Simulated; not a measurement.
Records of electronic-structure calculations.

**Convergence of a linear-scaling basis for MgAl2C2 (P-3m1) (90 atoms)**

The cell holds 90 atoms: 18 Mg, 36 Al and 36 C. Cell: a = 10.131 Å, b = 10.131 Å, c = 11.634 Å, α = 90.0°, β = 90.0°, γ = 120.0°. It derives from MgAl2C2 (P-3m1), repeated 3×3×2. MgAl2C2, space group P-3m1, structure from the Crystallography Open Database, 3 x 3 x 2 conventional cells; every coordinate displaced by a Gaussian of 0.01 A.

```
method                                           : Kohn-Sham DFT, PBE, PAW (set soft_2), plane waves (and 2 further levels or steps)
program                                          : unnamed code
settings of one run                              : cutoff 420 eV, 2×2×1 k-mesh, Fermi-Dirac occupations, smearing width 0.025 eV, threads 4, repeats 1×1×1
cost                                             : 6 runs, 5.4 min in all on 4 threads of Intel Xeon Platinum 8488C (Sapphire Rapids), shared host (the runs of this entry)
free energy per atom                             : -700.0984 eV/atom
density                                          : 2.957 g/cm³
pressure                                         : 3.045 GPa
r.m.s. force component                           : 1.174 eV/Å
spacing of highest filled and lowest empty level : 1.681 eV
wall time of the 6 DFT runs                      : 5.4 min
```

Against plane waves at 420 eV, the forces differ by 0.23 meV/Å (0.019 %) with support functions medium, and by 0.15 meV/Å in the closest run (support functions medium, radius 3.95 Å). At 90 atoms the fastest of the runs at a preset level, support functions low, takes roughly 1.8 times the time of plane waves (whose run also made extra analyses, so the like-for-like ratio is larger), in 9 SCF cycles against 7.

[Logs are printed without paths, hosts, clocks, repeated set-up lines and the standing remarks that a program may print on its own settings, such as how far it seeks lower states.]

[Hosts, paths, dates, database ids (printed as entryN), source tags and the programs' standing remarks are cut or masked in the printed files.]
